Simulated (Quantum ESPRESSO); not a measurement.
# Grüneisen parameters and expansion of KI (Fm-3m), part 5 of 8

Aim: how the vibrations of KI shift with volume, and the expansion that follows.

Experimental results on record:
- volume expansion coefficient 113.7 1e-6/K near room temperature (given in “Descriptors for thermal expansion in solids”, 2017, arXiv:1701.03966)

Quantum ESPRESSO 7.5; DFT LDA, scalar-relativistic, plane waves, GBRV ultrasoft pseudopotentials.

So far. Step 4 (Ground state at this cell): On a basis chosen for the relaxed cell the pressure is -0.29 GPa; this rest, from the change of basis and mesh, shifts the reference volume slightly, and the fit over volumes finds the true minimum. Step 5 (Zone-centre response): The Born charges sum to zero within 0.015 e; the rest is removed before use. Acoustic frequencies in this log differ from zero by the error of the sum rule, which ph.x does not impose.

**6. A displaced supercell**

One atom (for the harmonic constants) or a pair of atoms (for the cubic ones) is moved by a few hundredths of an ångström; the forces on all atoms give a column of force constants. The threshold is tight because the forces are small.

System of this step: KI. The structure is orthorhombic, space group Imm2 (No. 44). Conventional cell: a = 9.594 Å, b = 13.567 Å, c = 9.594 Å, α = 90.00°, β = 90.00°, γ = 90.00°. K has 6 I at 3.39 Å nearest. Nearest to K lie 6 I at 3.39 Å. K has 6 I at 3.39 to 3.41 Å nearest. K has 6 I at 3.38 to 3.39 Å nearest. I has 6 K at 3.38 to 3.41 Å nearest. I has 6 K at 3.39 Å nearest. Farther neighbours and most contacts between anions are not listed.

The input, disp-00002.in:

```
&control
   calculation = 'scf'
   prefix = 'x'
   outdir = './tmp'
   pseudo_dir = './pseudo'
   tprnfor = .true.
   disk_io = 'none'
/
&system
   ibrav = 0
   nat = 16
   ntyp = 2
   ecutwfc = 40.0
   ecutrho = 240.0
   occupations = 'fixed'
   nbnd = 66
/
&electrons
   conv_thr = 1.0d-11
   mixing_beta = 0.7
   electron_maxstep = 100
/
ATOMIC_SPECIES
 K      39.0983  K.upf
 I     126.9045  I.upf
CELL_PARAMETERS angstrom
     0.000000000    6.783737570    6.783737570
     6.783737570    0.000000000    6.783737570
     6.783737570    6.783737570    0.000000000
ATOMIC_POSITIONS crystal
 K      0.000000000   0.000000000   0.000000000
 K      0.500000000   0.000000000   0.000000000
 K      0.000000000   0.500000000   0.000000000
 K      0.500000000   0.500000000   0.000000000
 K      0.000000000   0.000000000   0.500000000
 K      0.500000000   0.000000000   0.500000000
 K      0.000000000   0.500000000   0.500000000
 K      0.500000000   0.500000000   0.500000000
 I      0.252084711   0.250000000   0.250000000
 I      0.750000000   0.250000000   0.250000000
 I      0.250000000   0.750000000   0.250000000
 I      0.750000000   0.750000000   0.250000000
 I      0.250000000   0.250000000   0.750000000
 I      0.750000000   0.250000000   0.750000000
 I      0.250000000   0.750000000   0.750000000
 I      0.750000000   0.750000000   0.750000000
K_POINTS automatic
 2 2 2 0 0 0
```

Started as:

```
OMP_NUM_THREADS=1 mpirun -n 4 pw.x -nk 4 -in disp-00002.in > disp-00002.out
```

Log:

```text
[banner, memory and clock lines left out]
Program PWSCF v.7.5

     Message from routine setup:
     using ibrav=0 with symmetry is DISCOURAGED, use correct ibrav instead

     G-vector sticks info

     bravais-lattice index     =            0
     lattice parameter (alat)  =      18.1294  a.u.
     unit-cell volume          =    4213.4099 (a.u.)^3
     number of atoms/cell      =           16
     number of atomic types    =            2
     number of electrons       =       128.00
     number of Kohn-Sham states=           66
     kinetic-energy cutoff     =      40.0000  Ry
     charge density cutoff     =     240.0000  Ry
     scf convergence threshold =      1.0E-11
     mixing beta               =       0.7000
     number of iterations used =            8  plain     mixing
     Exchange-correlation= SLA  PZ   NOGX NOGC
                           (   1   1   0   0   0   0   0)

     celldm(1)=  18.129378  celldm(2)=   0.000000  celldm(3)=   0.000000
     celldm(4)=   0.000000  celldm(5)=   0.000000  celldm(6)=   0.000000

     crystal axes: (cart. coord. in units of alat)
               a(1) = (   0.000000   0.707107   0.707107 )
               a(2) = (   0.707107   0.000000   0.707107 )
               a(3) = (   0.707107   0.707107   0.000000 )

     reciprocal axes: (cart. coord. in units 2 pi/alat)
               b(1) = ( -0.707107  0.707107  0.707107 )
               b(2) = (  0.707107 -0.707107  0.707107 )
               b(3) = (  0.707107  0.707107 -0.707107 )

     PseudoPot. # 1 for K  read from file:
     ./pseudo/K.upf
     Pseudo is Ultrasoft + core correction, Zval =  9.0
     Using radial grid of  841 points,  6 beta functions with:
                l(1) =   0
                l(2) =   0
                l(3) =   1
                l(4) =   1
                l(5) =   2
                l(6) =   2
     Q(r) pseudized with  6 coefficients,  rinner =    1.500   1.500   1.500
                                                       1.500   1.500

     PseudoPot. # 2 for I  read from file:
     ./pseudo/I.upf
     Pseudo is Ultrasoft + core correction, Zval =  7.0
     Using radial grid of  893 points,  6 beta functions with:
                l(1) =   0
                l(2) =   0
                l(3) =   1
                l(4) =   1
                l(5) =   2
                l(6) =   2
     Q(r) pseudized with  8 coefficients,  rinner =    1.500   1.500   1.500
                                                       1.500   1.500

     atomic species   valence    mass     pseudopotential
     K                 9.00    39.09830     K ( 1.00)
     I                 7.00   126.90450     I ( 1.00)

      4 Sym. Ops. (no inversion) found ( 2 have fractional translation)

   Cartesian axes

     site n.     atom                  positions (alat units)
         1        K      tau(   1) = (   0.0000000   0.0000000   0.0000000  )
         2        K      tau(   2) = (   0.0000000   0.3535534   0.3535534  )
         3        K      tau(   3) = (   0.3535534   0.0000000   0.3535534  )
         4        K      tau(   4) = (   0.3535534   0.3535534   0.7071068  )
         5        K      tau(   5) = (   0.3535534   0.3535534   0.0000000  )
         6        K      tau(   6) = (   0.3535534   0.7071068   0.3535534  )
         7        K      tau(   7) = (   0.7071068   0.3535534   0.3535534  )
         8        K      tau(   8) = (   0.7071068   0.7071068   0.7071068  )
         9        I      tau(   9) = (   0.3535534   0.3550275   0.3550275  )
        10        I      tau(  10) = (   0.3535534   0.7071068   0.7071068  )
        11        I      tau(  11) = (   0.7071068   0.3535534   0.7071068  )
        12        I      tau(  12) = (   0.7071068   0.7071068   1.0606602  )
        13        I      tau(  13) = (   0.7071068   0.7071068   0.3535534  )
        14        I      tau(  14) = (   0.7071068   1.0606602   0.7071068  )
        15        I      tau(  15) = (   1.0606602   0.7071068   0.7071068  )
        16        I      tau(  16) = (   1.0606602   1.0606602   1.0606602  )

     number of k points=     5
                       cart. coord. in units 2pi/alat
        k(    1) = (   0.0000000   0.0000000   0.0000000), wk =   0.2500000
        k(    2) = (  -0.3535534  -0.3535534   0.3535534), wk =   0.5000000
        k(    3) = (  -0.7071068   0.0000000   0.0000000), wk =   0.2500000
        k(    4) = (  -0.3535534  -0.3535534  -0.3535534), wk =   0.5000000
        k(    5) = (  -0.0000000  -0.7071068   0.0000000), wk =   0.5000000

     Dense  grid:   264859 G-vectors     FFT dimensions: (  90,  90,  90)

     Smooth grid:   144431 G-vectors     FFT dimensions: (  80,  80,  80)

     Check: negative core charge=   -0.000002

     Initial potential from superposition of free atoms

     starting charge     123.9769, renormalised to     128.0000
     Starting wfcs are   96 randomized atomic wfcs

     per-process dynamical memory:   252.6 Mb

     Self-consistent Calculation

     iteration #  1     ecut=    40.00 Ry     beta= 0.70
     Davidson diagonalization with overlap
     ethr =  1.00E-02,  avg # of iterations =  2.0

     Threshold (ethr) on eigenvalues was too large:
     Diagonalizing with lowered threshold

     Davidson diagonalization with overlap
     ethr =  5.61E-04,  avg # of iterations =  4.8

     total energy              =    -974.76845610 Ry
     estimated scf accuracy    <       0.63527438 Ry

     iteration #  2     ecut=    40.00 Ry     beta= 0.70
     Davidson diagonalization with overlap
     ethr =  4.96E-04,  avg # of iterations =  4.2

     total energy              =    -974.97054508 Ry
     estimated scf accuracy    <       0.03743729 Ry

     iteration #  3     ecut=    40.00 Ry     beta= 0.70
     Davidson diagonalization with overlap
     ethr =  2.92E-05,  avg # of iterations =  9.0

     total energy              =    -974.99021418 Ry
     estimated scf accuracy    <       0.01193616 Ry

     iteration #  4     ecut=    40.00 Ry     beta= 0.70
     Davidson diagonalization with overlap
     ethr =  9.33E-06,  avg # of iterations =  3.8

     total energy              =    -974.99445978 Ry
     estimated scf accuracy    <       0.00046595 Ry

     iteration #  5     ecut=    40.00 Ry     beta= 0.70
     Davidson diagonalization with overlap
     ethr =  3.64E-07,  avg # of iterations =  7.6

     total energy              =    -974.99451542 Ry
     estimated scf accuracy    <       0.00046382 Ry

     iteration #  6     ecut=    40.00 Ry     beta= 0.70
     Davidson diagonalization with overlap
     ethr =  3.62E-07,  avg # of iterations =  3.8

     total energy              =    -974.99469833 Ry
     estimated scf accuracy    <       0.00003556 Ry

     iteration #  7     ecut=    40.00 Ry     beta= 0.70
     Davidson diagonalization with overlap
     ethr =  2.78E-08,  avg # of iterations =  9.4

     total energy              =    -974.99471475 Ry
     estimated scf accuracy    <       0.00003835 Ry

     iteration #  8     ecut=    40.00 Ry     beta= 0.70
     Davidson diagonalization with overlap
     ethr =  2.78E-08,  avg # of iterations =  2.0

     total energy              =    -974.99471566 Ry
     estimated scf accuracy    <       0.00000565 Ry

     iteration #  9     ecut=    40.00 Ry     beta= 0.70
     Davidson diagonalization with overlap
     ethr =  4.42E-09,  avg # of iterations =  8.6

     total energy              =    -974.99472128 Ry
     estimated scf accuracy    <       0.00000025 Ry

     iteration # 10     ecut=    40.00 Ry     beta= 0.70
     Davidson diagonalization with overlap
     c_bands:  1 eigenvalues not converged
     ethr =  1.92E-10,  avg # of iterations = 16.2

     total energy              =    -974.99472179 Ry
     estimated scf accuracy    <       0.00000044 Ry

     iteration # 11     ecut=    40.00 Ry     beta= 0.70
     Davidson diagonalization with overlap
     ethr =  1.92E-10,  avg # of iterations =  3.4

     total energy              =    -974.99472169 Ry
     estimated scf accuracy    <       0.00000017 Ry

     iteration # 12     ecut=    40.00 Ry     beta= 0.70
     Davidson diagonalization with overlap
     ethr =  1.32E-10,  avg # of iterations =  4.0

     total energy              =    -974.99472176 Ry
     estimated scf accuracy    <          7.2E-09 Ry

     iteration # 13     ecut=    40.00 Ry     beta= 0.70
     Davidson diagonalization with overlap
     ethr =  5.59E-12,  avg # of iterations = 12.6

     total energy              =    -974.99472177 Ry
     estimated scf accuracy    <          2.7E-09 Ry

     iteration # 14     ecut=    40.00 Ry     beta= 0.70
     Davidson diagonalization with overlap
     ethr =  2.09E-12,  avg # of iterations =  4.8

     total energy              =    -974.99472177 Ry
     estimated scf accuracy    <          2.3E-09 Ry

     iteration # 15     ecut=    40.00 Ry     beta= 0.70
     Davidson diagonalization with overlap
     ethr =  1.79E-12,  avg # of iterations =  2.0

     total energy              =    -974.99472177 Ry
     estimated scf accuracy    <          1.9E-10 Ry

     iteration # 16     ecut=    40.00 Ry     beta= 0.70
     Davidson diagonalization with overlap
     ethr =  1.52E-13,  avg # of iterations =  9.8

     End of self-consistent calculation

          k = 0.0000 0.0000 0.0000 ( 18053 PWs)   bands (ev):

   -26.0130 -26.0104 -26.0072 -26.0061 -26.0060 -26.0045 -26.0010 -26.0001
   -10.0471 -10.0471 -10.0471 -10.0471  -9.7926  -9.7925  -9.7925  -9.7415
    -9.7414  -9.7413  -9.7412  -9.7412  -9.7411  -9.7112  -9.7111  -9.7103
    -9.7096  -9.7096  -9.7094  -9.7092  -9.7091  -9.7055  -9.7047  -9.7043
    -8.8205  -8.6178  -8.6178  -8.6177  -8.2872  -8.2872  -8.2871  -8.2870
     0.3058   0.3059   0.3059   0.3059   0.7679   0.7680   0.7680   1.5286
     1.5286   1.5286   1.5286   1.5286   1.5286   1.5287   1.5287   1.5512
     1.5513   1.5513   1.5513   1.5513   1.5513   2.0030   2.0030   2.0030
     5.9058   6.4652

          k =-0.3536-0.3536 0.3536 ( 18018 PWs)   bands (ev):

   -26.0115 -26.0115 -26.0067 -26.0067 -26.0053 -26.0053 -26.0007 -26.0007
    -9.9204  -9.9202  -9.9192  -9.9192  -9.9183  -9.9181  -9.9074  -9.9074
    -9.7447  -9.7446  -9.7420  -9.7420  -9.7393  -9.7391  -9.7269  -9.7268
    -9.7257  -9.7257  -9.7239  -9.7239  -9.7078  -9.7077  -9.7074  -9.7074
    -8.5261  -8.5261  -8.4370  -8.4370  -8.4368  -8.4368  -8.4367  -8.4365
     0.6864   0.6871   0.6878   0.6878   0.6884   0.6891   1.0109   1.0109
     1.2906   1.2952   1.2952   1.2952   1.2953   1.2999   1.5385   1.5385
     1.5394   1.5394   1.5404   1.5404   1.7506   1.7506   1.7507   1.7507
     7.0428   7.0428

          k =-0.7071 0.0000 0.0000 ( 18102 PWs)   bands (ev):

[...]
7.3590   7.3592

          k =-0.3536-0.3536-0.3536 ( 18018 PWs)   bands (ev):

[...]
7.0428   7.0429

          k =-0.0000-0.7071 0.0000 ( 18102 PWs)   bands (ev):

   -26.0114 -26.0113 -26.0061 -26.0061 -26.0060 -26.0060 -26.0007 -26.0007
    -9.9540  -9.9537  -9.9537  -9.9534  -9.8558  -9.8551  -9.8347  -9.8346
    -9.7662  -9.7662  -9.7661  -9.7661  -9.7449  -9.7449  -9.7449  -9.7446
    -9.7241  -9.7240  -9.7240  -9.7240  -9.7100  -9.7098  -9.7098  -9.7098
    -8.5656  -8.5653  -8.4748  -8.4747  -8.3967  -8.3965  -8.3965  -8.3963
     0.6701   0.6705   0.6711   0.6715   0.9740   0.9751   1.0856   1.0856
     1.0890   1.0890   1.2078   1.2078   1.3568   1.3597   1.3597   1.3628
     1.5447   1.5457   1.5458   1.5468   1.7403   1.7403   1.7426   1.7426
     7.3589   7.3594

     highest occupied, lowest unoccupied level (ev):     2.0030    5.9058

!    total energy              =    -974.99472177 Ry
     estimated scf accuracy    <          8.6E-12 Ry

     The total energy is the sum of the following terms:
     one-electron contribution =    -210.30118731 Ry
     hartree contribution      =     144.29544333 Ry
     xc contribution           =    -451.34750546 Ry
     ewald contribution        =    -457.64147234 Ry

     convergence has been achieved in  16 iterations

     Forces acting on atoms (cartesian axes, Ry/au):

     atom    1 type  1   force =     0.00000025   -0.00000739   -0.00000739
     atom    2 type  1   force =     0.00000149    0.00001038    0.00001038
     atom    3 type  1   force =    -0.00000000    0.00040005    0.00001239
     atom    4 type  1   force =     0.00000000    0.00000888    0.00042635
     atom    5 type  1   force =     0.00000000    0.00001239    0.00040005
     atom    6 type  1   force =    -0.00000000    0.00042635    0.00000888
     atom    7 type  1   force =    -0.00000149    0.00001038    0.00001038
     atom    8 type  1   force =    -0.00000025   -0.00000739   -0.00000739
     atom    9 type  2   force =    -0.00000000   -0.00103334   -0.00103334
     atom   10 type  2   force =     0.00000000    0.00010352    0.00010352
     atom   11 type  2   force =     0.00006296   -0.00001045    0.00004056
     atom   12 type  2   force =    -0.00006296    0.00004056   -0.00001045
     atom   13 type  2   force =     0.00006296    0.00004056   -0.00001045
     atom   14 type  2   force =    -0.00006296   -0.00001045    0.00004056
     atom   15 type  2   force =    -0.00000000   -0.00002238   -0.00002238
     atom   16 type  2   force =     0.00000000    0.00003833    0.00003833

     Total force =     0.001694     Total SCF correction =     0.000001
     Message from routine punch:
     Nothing written, as per user request (disk_io='none')
```

Wall time 7.2 min (4 MPI ranks of Arm Neoverse N1, shared host); 29 min of CPU time.

Numbers from this step:

| Item | Value |
| --- | --- |
| gap on the k-mesh | 3.903 eV |

At this level the gap is 3.90 eV on the k-mesh of the self-consistent run, which can miss the band edges.

**7. Forces on a displaced cell**

One atom (for the harmonic constants) or a pair of atoms (for the cubic ones) is moved by a few hundredths of an ångström; the forces on all atoms give a column of force constants. The threshold is tight because the forces are small.

disp-00001.in, as its differences from disp-00002.in of step 6:

```diff
@@ -30,3 +30,3 @@
 ATOMIC_POSITIONS crystal
- K      0.000000000   0.000000000   0.000000000
+ K      0.002084711   0.000000000   0.000000000
  K      0.500000000   0.000000000   0.000000000
@@ -38,3 +38,3 @@
  K      0.500000000   0.500000000   0.500000000
- I      0.252084711   0.250000000   0.250000000
+ I      0.250000000   0.250000000   0.250000000
  I      0.750000000   0.250000000   0.250000000
```

Started as:

```
OMP_NUM_THREADS=1 mpirun -n 4 pw.x -nk 4 -in disp-00001.in > disp-00001.out
```

Log:

```text
[banner, memory and clock lines left out]
Program PWSCF v.7.5

     Message from routine setup:
     using ibrav=0 with symmetry is DISCOURAGED, use correct ibrav instead

     G-vector sticks info

     bravais-lattice index     =            0
     lattice parameter (alat)  =      18.1294  a.u.
     unit-cell volume          =    4213.4099 (a.u.)^3
     number of atoms/cell      =           16
     number of atomic types    =            2
     number of electrons       =       128.00
[...]
atom    1 type  1   force =    -0.00000000   -0.00104799   -0.00104799
     atom    2 type  1   force =     0.00000000    0.00014990    0.00014990
     atom    3 type  1   force =     0.00011708   -0.00000880    0.00003311
[...]
atom   15 type  2   force =     0.00000213    0.00001073    0.00001073
     atom   16 type  2   force =     0.00000018   -0.00000726   -0.00000726

     Total force =     0.001736     Total SCF correction =     0.000003
     Message from routine punch:
     Nothing written, as per user request (disk_io='none')
[key lines of the parts left out:]
!    total energy              =    -974.99472237 Ry
convergence has been achieved in  14 iterations
```

Elapsed: 8.1 min, on 4 MPI ranks.

(Continued in part 6 of 8.)

[Logs are printed without paths, hosts, clocks, repeated set-up lines and the standing remarks that a program may print on its own settings, such as how far it seeks lower states.]

[Hosts, paths, dates, database ids (printed as entryN), source tags and the programs' standing remarks are cut or masked in the printed files.]

[A step with changed settings may run another functional than the one named; its input shows which.]

[Pressures of single members of a volume series are the stress at the run's cutoff; with an incomplete basis they can lie off −dE/dV of the same runs, and they are not shown converged.]
